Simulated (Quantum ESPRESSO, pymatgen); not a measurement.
# MnO2 (Pyrolusite): is the PBE cell converged?, part 2 of 2

The experiment: a structure determination of MnO2 (Pyrolusite) (doi:10.1143/JPSJ.30.1311, 1971; from the Crystallography Open Database) gives coordinates of symmetry P4_2/mnm and, in the standard setting, a = 4.3960 Å, c = 2.8710 Å; the temperature isn't stated. Of 5 other database entries left by a screen for date, conditions and known doubts (one for each paper, copies merged, outliers from papers on other subjects dropped), 4 agree within 0.3 % on the edges; their volumes differ by -0.6 to +0.6 %. The database also has entries of this formula in Pnma, Cmmm and C2/m, which weren't examined. The runs start from another database entry of the same phase, one of these (a = 4.4041 Å, c = 2.8765 Å). The calculations give a static lattice, without the thermal and zero-point expansion that the measured cell holds, so a cell somewhat smaller than measured can be the better one. Measured, MnO2 (Pyrolusite) is antiferromagnetic below 92.7 K (arxiv:2401.02109), and the spin runs start from parallel moments. Before PBE is judged against this, how far do numerical settings move its result?

Plane-wave DFT relaxations.

So far. Step 4 (PBE, cutoff 735 eV): PBE, cutoff 735 eV: volume error +3.0 %, against +3.1 % for PBE; the edges move by 0.04 % at most. Step 5 (PBE, k-mesh 4×4×7): PBE, k-mesh 4×4×7: volume error +3.1 %, against +3.1 % for PBE; the edges move by 0.01 % at most.

## 6. PBE, k-mesh 8×8×12

Level of this step: DFT, PBE, plane waves, GBRV 1.5 ultrasoft potentials, scalar-relativistic, ferromagnetic start, cell and ions relaxed at zero pressure, no thermal or zero-point expansion (Quantum ESPRESSO).

This run takes the base input with another k-mesh, to see whether the cell has converged in Brillouin-zone sampling.

Input file pw.in:

```
&control
  calculation = 'vc-relax'
  pseudo_dir = './'
  outdir = './tmp'
  disk_io = 'none'
  tstress = .true.
  tprnfor = .true.
  forc_conv_thr = 3.89e-04
  etot_conv_thr = 1.0e-4
  nstep = 60
/
&system
  ibrav = 0
  nat = 6
  ntyp = 2
  ecutwfc = 40
  ecutrho = 240
  occupations = 'smearing'
  smearing = 'fd'
  degauss = 0.00367
  nspin = 2
  starting_magnetization(1) = 0.60
/
&electrons
  conv_thr = 3.0e-08
  mixing_beta = 0.4
  electron_maxstep = 120
/
&ions
/
&cell
  press_conv_thr = 0.15
/
ATOMIC_SPECIES
  Mn 54.938 mn_pbe_v1.5.uspp.F.UPF
  O 15.999 o_pbe_v1.2.uspp.F.UPF
CELL_PARAMETERS angstrom
  4.40410000 0.00000000 0.00000000
  0.00000000 4.40410000 0.00000000
  0.00000000 0.00000000 2.87650000
ATOMIC_POSITIONS crystal
  Mn 0.00000000 0.00000000 0.00000000
  Mn 0.50000000 0.50000000 0.50000000
  O 0.30460000 0.30460000 0.00000000
  O 0.19540000 0.80460000 0.50000000
  O 0.69540000 0.69540000 0.00000000
  O 0.80460000 0.19540000 0.50000000
K_POINTS automatic
  8 8 12 0 0 0
```

Started as:

```
$ OMP_NUM_THREADS=1 mpirun -n 4 pw.x -nk 4 -in pw.in > pw.x.log
```

What it wrote:

```text
[banner, memory and clock lines left out]
Program PWSCF v.7.5 starts

          URL

     Message from routine setup:
     using ibrav=0 with symmetry is DISCOURAGED, use correct ibrav instead

     G-vector sticks info

     bravais-lattice index     =            0
     lattice parameter (alat)  =       8.3225  a.u.
     unit-cell volume          =     376.5090 (a.u.)^3
     number of atoms/cell      =            6
[...]
total   stress  (Ry/bohr**3)                   (kbar)     P=        0.12
[...]
0.00000000   0.00000131   0.00000000            0.00        0.19        0.00
   0.00000000   0.00000000  -0.00000021            0.00        0.00       -0.03

     Message from routine punch:
     Nothing written, as per user request (disk_io='none')

     [... timings left out ...]
Note: The following floating-point exceptions are signalling: IEEE_UNDERFLOW_FLAG
[key lines of the parts left out:]
!    total energy              =    -551.75809774 Ry
total magnetization       =     6.00 Bohr mag/cell
the Fermi energy is    10.3607 ev
convergence has been achieved in  17 iterations
```

Run time: 7.2 min. Hardware: 4 MPI ranks of Arm Neoverse V1, shared host; peak memory 0.5 GiB; 29 min of CPU time.

Conventional cell: a = 4.4554 Å (+1.35 %), c = 2.8807 Å (+0.34 %); volume 9.530 Å³ an atom; total moment 6.00 μB a primitive cell.

PBE, k-mesh 8×8×12: volume error +3.1 %, against +3.1 % for PBE; the edges move by 0.00 % at most.

## 7. PBE (QE, PseudoDojo)

Quantum ESPRESSO runs PBE again with another set of potentials, PseudoDojo 0.4.1 norm-conserving, and a cutoff of 1143 eV that wasn't tested.

pw.in: that of step 6 with these lines changed.

```diff
@@ -15,4 +15,4 @@
   ntyp = 2
-  ecutwfc = 40
-  ecutrho = 240
+  ecutwfc = 84
+  ecutrho = 336
   occupations = 'smearing'
@@ -34,4 +34,4 @@
 ATOMIC_SPECIES
-  Mn 54.938 mn_pbe_v1.5.uspp.F.UPF
-  O 15.999 o_pbe_v1.2.uspp.F.UPF
+  Mn 54.938 Mn.upf
+  O 15.999 O.upf
 CELL_PARAMETERS angstrom
@@ -48,2 +48,2 @@
 K_POINTS automatic
-  8 8 12 0 0 0
+  6 6 9 0 0 0
```

What it wrote:

```text
[banner, memory and clock lines left out]
Program PWSCF v.7.5 starts

          URL

     Message from routine setup:
     using ibrav=0 with symmetry is DISCOURAGED, use correct ibrav instead

     G-vector sticks info

     bravais-lattice index     =            0
     lattice parameter (alat)  =       8.3225  a.u.
     unit-cell volume          =     376.5090 (a.u.)^3
     number of atoms/cell      =            6
[...]
Computing stress (Cartesian axis) and pressure

          total   stress  (Ry/bohr**3)                   (kbar)     P=        2.40
[...]
0.00000000   0.00001988   0.00000000            0.00        2.92        0.00
   0.00000000   0.00000000   0.00000915            0.00        0.00        1.35

     Message from routine punch:
     Nothing written, as per user request (disk_io='none')

     [... timings left out ...]
[key lines of the parts left out:]
!    total energy              =    -568.07162682 Ry
total magnetization       =     6.00 Bohr mag/cell
the Fermi energy is    10.6646 ev
convergence has been achieved in  17 iterations
```

Wall time 7.2 min (4 MPI ranks); peak memory 0.58 GiB; 29 min of CPU time.

Conventional cell: a = 4.4310 Å (+0.80 %), c = 2.8762 Å (+0.18 %); volume 9.412 Å³ an atom; total moment 6.00 μB a primitive cell.

PBE (QE, PseudoDojo): volume error +1.8 %, against +3.1 % for PBE; the edges move by 0.55 % at most; the session doesn't test why.

## 8. Side by side

| run | Δa (%) | Δc (%) | c/a | ΔV (%) | largest atom shift from the start (Å) | wall time |
| --- | --- | --- | --- | --- | --- | --- |
| PBE | +1.35 | +0.34 | 0.6466 | +3.1 | 0.005 | 3.5 min |
| PBE, k-mesh 3×3×4 | +1.34 | +0.39 | 0.6470 | +3.1 | 0.006 | 51 s |
| PBE, cutoff 735 eV | +1.31 | +0.31 | 0.6466 | +3.0 | 0.005 | 5 min |
| PBE, k-mesh 4×4×7 | +1.36 | +0.33 | 0.6464 | +3.1 | 0.005 | 1.8 min |
| PBE, k-mesh 8×8×12 | +1.35 | +0.34 | 0.6466 | +3.1 | 0.005 | 7.2 min |
| PBE (QE, PseudoDojo) | +0.80 | +0.18 | 0.6491 | +1.8 | 0.005 | 7.2 min |

The measured c/a is 0.6531. Shifts are changes of fractional coordinates times the final cell. Quantum ESPRESSO times are on 4 MPI ranks of Arm Neoverse V1, shared host.

## 9. Results

* measured volume: 9.247 Å³ an atom
* PBE, base settings: 9.531 Å³ an atom (+3.1 %)
* range over the runs of the table: +1.8 to +3.1 %

Among the runs of the table, settings and potentials move the PBE volume by 1.3 points at most (PBE (QE, PseudoDojo)) and single edges by 0.55 %, against a volume error of +3.1 % in the base run. A denser mesh and a higher cutoff move no edge by more than 0.04 %. With other potentials the volume differs by -1.3 points (PBE (QE, PseudoDojo)); their own cutoffs and meshes weren't tested, so this compares set-ups and not programs. Thermal and zero-point motion add to the measured volume, from a few tenths of a percent in stiff or open networks to a few percent in soft salts, soft metals and crystals of the lightest elements. A static lattice lacks it, so the fair target lies below the measured volume, by an amount that wasn't calculated. The other entries differ from the reference by up to 0.6 % in volume. Measured, MnO2 (Pyrolusite) is antiferromagnetic below 92.7 K (arxiv:2401.02109), so the room-temperature cell is that of the paramagnetic state. The ferromagnetic start is therefore the wrong order, and the errors mix the functional with it. The series held 11 more runs that this account leaves out, of which 2 used unsound settings on purpose. Their results may lie outside the ranges given here.

[Logs are printed without paths, hosts, clocks, repeated set-up lines and the standing remarks that a program may print on its own settings, such as how far it seeks lower states.]

[Hosts, paths, dates, database ids (printed as entryN), source tags and the programs' standing remarks are cut or masked in the printed files.]

[Quantum ESPRESSO's closing line is left out.]
